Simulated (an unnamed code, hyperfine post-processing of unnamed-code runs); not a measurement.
# LiFeSi2O6: paramagnetic NMR shifts, part 2 of 2

Wanted: contact shifts and dipolar anisotropies of 7Li, 29Si and 17O in paramagnetic LiFeSi2O6 at 320 K.

DFT, PBEsol+U, plane-wave PAW, default files, collinear spin, scalar-relativistic.

So far. Step 2 (All moments parallel): Spin density in the ac plane of the conventional cell at fractional y = 0.072, with atoms of Si and O and Li within 0.2 Å of it.

### 3. Spin flips

Above the ordering point the moments are not free: their couplings set the Weiss constant, which scales every shift. Reversing one ion measures these couplings, and shows at once how much of each shift that ion sends.

Input file input.yaml:

```yaml
crystal:
  lattice:
    - [3.723665, -3.677453, 0.0]
    - [3.723665, 3.677453, 0.0]
    - [-3.57838, 0.0, 10.016861]
  atoms:
    - { symbol: Fe, position: [0.7499723854, 0.0358879477, 0.9928658163], spin: -3.7 }
    - { symbol: Fe, position: [0.0358879477, 0.7499723854, 0.4928658163], spin: 3.7 }
    - { symbol: Si, position: [-0.0045095845, 0.3426667224, 0.6703227486] }
    - { symbol: Si, position: [0.5835078274, 0.4555321966, 0.8366760019] }
    - { symbol: Si, position: [0.4555321966, 0.5835078274, 0.3366760019] }
    - { symbol: Si, position: [0.3426667224, -0.0045095845, 0.1703227486] }
    - { symbol: O, position: [0.7509414466, 0.2746734989, 0.734647674] }
    - { symbol: O, position: [0.9484318933, 0.6233575734, 0.629594802] }
    - { symbol: O, position: [0.988056686, 0.1037118082, 0.5420821852] }
    - { symbol: O, position: [0.2751739459, 0.3533486238, 0.7807520633] }
    - { symbol: O, position: [0.3533486238, 0.2751739459, 0.2807520633] }
    - { symbol: O, position: [0.3899416646, 0.6934507802, 0.4824873791] }
    - { symbol: O, position: [0.2746734989, 0.7509414466, 0.234647674] }
    - { symbol: O, position: [0.1037118082, 0.988056686, 0.0420821852] }
    - { symbol: O, position: [0.6200118528, 0.7641741168, 0.8361575315] }
    - { symbol: O, position: [0.6934507802, 0.3899416646, 0.9824873791] }
    - { symbol: O, position: [0.7641741168, 0.6200118528, 0.3361575315] }
    - { symbol: O, position: [0.6233575734, 0.9484318933, 0.129594802] }
    - { symbol: Li, position: [0.8424104104, 0.6517312042, 0.1644517979] }
    - { symbol: Li, position: [0.6517312042, 0.8424104104, 0.6644517979] }
magnetization:
  spin_polarized: true
kpoints:
  mp_grid: { grid: [4, 4, 2] }
scf:
  lower_state_search: "off"
  occupations: { method: fermi_dirac, width: 0.02 }
hamiltonian:
  xc: pbesol
  hubbard: [{ species: Fe, l: d, u_eff: 3 }]
output:
  efg:
    contact_densities: true
    quadrupole_moments_barn: { O: -0.02558, Li: -0.0401 }
  forces: false
```

Started as:

```sh
$ dft run input.yaml --threads 4 --pin off --max-ram 16384MiB --backend cpu --events-out ev --progress --plain --runs-dir out
```

The log of the run:

```text
[a pick of lines, long numbers rounded; other set-up, energy and force rows are left out]
[...]
atom   1  Fe V_zz =    +3.017151   η = 0.0874   by run symmetry: allowed
[...]
atom   2  Fe V_zz =    +3.017229   η = 0.0874   by run symmetry: allowed
[...]
atom   3  Si V_zz =    -1.834957   η = 0.6248   by run symmetry: allowed
[...]
atom   4  Si V_zz =    -1.722970   η = 0.9403   by run symmetry: allowed
[...]
atom   5  Si V_zz =    -1.722969   η = 0.9403   by run symmetry: allowed
[...]
atom   6  Si V_zz =    -1.834967   η = 0.6248   by run symmetry: allowed
[...]
atom   7  O  V_zz =    +8.113844   η = 0.6091   by run symmetry: allowed   C_q = -5.0186 MHz
[...]
atom   8  O  V_zz =    +6.138667   η = 0.5428   by run symmetry: allowed   C_q = -3.7969 MHz
[...]
atom   9  O  V_zz =    +6.168944   η = 0.2531   by run symmetry: allowed   C_q = -3.8156 MHz
[...]
atom  10  O  V_zz =    +9.434370   η = 0.1287   by run symmetry: allowed   C_q = -5.8354 MHz
[...]
atom  11  O  V_zz =    +9.434372   η = 0.1287   by run symmetry: allowed   C_q = -5.8354 MHz
[...]
atom  12  O  V_zz =    +5.669695   η = 0.9783   by run symmetry: allowed   C_q = -3.5068 MHz
[...]
atom  13  O  V_zz =    +8.113845   η = 0.6091   by run symmetry: allowed   C_q = -5.0186 MHz
[...]
atom  14  O  V_zz =    +6.169022   η = 0.2531   by run symmetry: allowed   C_q = -3.8157 MHz
[...]
atom  15  O  V_zz =    +5.837796   η = 0.8788   by run symmetry: allowed   C_q = -3.6108 MHz
[...]
atom  16  O  V_zz =    +5.669730   η = 0.9783   by run symmetry: allowed   C_q = -3.5069 MHz
[...]
atom  17  O  V_zz =    +5.837763   η = 0.8788   by run symmetry: allowed   C_q = -3.6108 MHz
[...]
atom  18  O  V_zz =    +6.138711   η = 0.5428   by run symmetry: allowed   C_q = -3.7969 MHz
[...]
atom  19  Li V_zz =    +0.115017   η = 0.8473   by run symmetry: allowed   C_q = -0.1115 MHz
[...]
atom  20  Li V_zz =    +0.115014   η = 0.8473   by run symmetry: allowed   C_q = -0.1115 MHz
[...]
Occupation matrices written to <dir>
```

Run time: 26 s. Hardware: 4 threads of Arm Neoverse V2, shared host; peak memory 1.4 GiB; 1.7 min of CPU time.

The parallel state has -18533.1141 eV at zero smearing. Each flip reverses one ion with all its periodic images. It gives an energy and, by half the change of the contact field, the share of that set of ions in each shift at 320 K (ppm; atoms of one site can get unlike shares):

```tsv
atom reversed	energy (eV)	change (meV)	Li	Si(1)	Si(2)	O(1)	O(2)	O(3)	O(4)
Fe1	-18533.1152	-1.1	165 / 243	-30 / 16100	345 / 10200	473 / 2130	81 / 27200	50 / 30000	678 / 976
```

In mean-field theory Θ = ΔE (S + 1) / (6 S k_B): Θ = -3 K. Couplings between an ion and its own images are missing, and in this cell images lie no farther than 1.2 times the shortest distance between magnetic ions, so couplings that may matter are lost and this Θ is not relied on. Θ = 0 is used for the shifts.

### 4. The ladder of functionals

Spin transfer to the ligands hangs on how far the functional delocalises the open shell, so other levels show how much the fields depend on it.

Contact fields (T) with all moments parallel; times on 4 threads of Arm Neoverse V2, shared host.

```tsv
level	moment (μB)	time	Li	Si(1)	Si(2)	O(1)	O(2)	O(3)
PBEsol +U Fe 3 eV	10.00	35 s	0.0833	3.27	2.15	0.531	5.56	6.14
PBEsol +U Fe 5.3 eV	10.00	19 s	0.0750	3.00	1.98	0.473	5.05	5.51
LDA +U Fe 5.3 eV	10.00	17 s	0.0668	2.88	1.90	0.427	4.82	5.28
```

### 5. From fields to shifts

The shift is δ = B · g μB (S + 1) / (3 k_B (T − Θ)) with g = 2; at 320 K and Θ = 0 K one tesla gives 4898 ppm. The anisotropy is a sum over point dipoles on the Fe ions, scaled alike; on atoms bound to Fe, spin in their own p shell adds an anisotropy that this leaves out.

```tsv
site	nucleus	δ_iso (ppm)	reduced anisotropy (ppm)	asymmetry
Li	7Li	408	-1800	0.54
Si(1)	29Si	16000	-1200	0.79
Si(2)	29Si	10600	1530	0.86
O(1)	17O	2600	-806	0.99
O(2)	17O	27200	6510	0.04
O(3)	17O	30100	7710	0.04
O(4)	17O	1650	-705	0.48
O(5)	17O	18100	7360	0.02
O(6)	17O	21800	6410	0.04
```

The reduced anisotropy is δ_zz − δ_iso, with zz the principal value farthest from δ_iso. The Weiss constant adds its own doubt: exchange couplings from semilocal functionals with a U can miss even their sign, and a Θ lower by 100 K would lower every shift by 24 %.

7Li MAS at 7.05 T (116.7 MHz), 30 kHz, 320 K; contact and dipolar shift alone, no orbital or quadrupolar part; lines under 1.5 % of the strongest are left out. NMR lines, with heights relative to the strongest:

```tsv
position (ppm)	label	intensity
-1649.1	Li -8	4.1
-1392.0	Li -7	12
-1134.8	Li -6	26
-877.7	Li -5	46
-620.5	Li -4	50
-363.4	Li -3	49
-106.2	Li -2	34
150.9	Li -1	62
408.1	Li centre	70
665.2	Li +1	88
922.4	Li +2	100
1179.5	Li +3	87
1436.6	Li +4	58
1693.8	Li +5	27
1950.9	Li +6	8.6
2208.1	Li +7	2.4
```

29Si MAS at 7.05 T (59.7 MHz), 30 kHz, 320 K; contact and dipolar shift alone, no orbital or quadrupolar part; lines under 1.5 % of the strongest are left out. Lines of the NMR spectrum (strongest = 100):

```tsv
position (ppm)	label	intensity
8542.4	Si(2) -4	1.7
9045.1	Si(2) -3	9.1
9547.7	Si(2) -2	27
10050.4	Si(2) -1	71
10553.1	Si(2) centre	60
11055.7	Si(2) +1	57
11558.4	Si(2) +2	30
12061.1	Si(2) +3	11
12563.7	Si(2) +4	2.3
14517.1	Si(1) -3	4.7
15019.7	Si(1) -2	21
15522.4	Si(1) -1	54
16025.1	Si(1) centre	100
16527.7	Si(1) +1	68
17030.4	Si(1) +2	16
17533.1	Si(1) +3	3.6
```

### 6. Results

```yaml
spin_of_fe: 2.50
weiss_constant_mean_field_rough_not_used: -3 K
7li_contact_shift_at_320_k_theta_0_k: 408 ppm
29si_contact_shift_at_320_k_theta_0_k: 16000, 10600 ppm
17o_contact_shift_at_320_k_theta_0_k: 2600, 27200, 30100, 1650, 18100, 21800 ppm
```

In words: At 320 K the Fe moments shift 7Li on Li by 408 ppm, 29Si on Si(1) by 16000 ppm, 29Si on Si(2) by 10600 ppm, 17O on O(1) by 2600 ppm, 17O on O(2) by 27200 ppm and 17O on O(3) by 30100 ppm, scaled with a pure Curie law. No measured Weiss constant is at hand, and the one from single flips is too rough to scale with, so the shifts are given for a pure Curie law; each 30 K of Θ would move them by about 9 %. Over the levels shown that keep the moment, the field at Li runs from 0.0668 T (LDA +U Fe 5.3 eV) to 0.0833 T (PBEsol +U Fe 3 eV). 1 further run of this session (trial settings, or flips that did not finish) is not shown. All this holds only well above the ordering temperature and the strongest exchange, neither of which is computed. The orbital (chemical) shift and the pseudocontact shift from g anisotropy are not included. For anions bound to the magnetic ion the point-dipole anisotropy lacks the spin in their own p orbitals, and their lines are broad and relax fast. On O(1), O(2), O(3), O(4), O(5) and O(6) total and valence fields differ by over a quarter of the total (by up to 0.47 times the total); that core part hangs on the functional and on the program's treatment of the cores, and where it exceeds the total neither size nor sign of the shift is settled. The dipole sum is for a spherical crystallite; bulk susceptibility, which broadens real lines, and quadrupolar couplings are left out.

[Logs are printed without paths, hosts, clocks, repeated set-up lines and the standing remarks that a program may print on its own settings, such as how far it seeks lower states.]

[Hosts, paths, dates, database ids (printed as entryN), source tags and the programs' standing remarks are cut or masked in the printed files.]
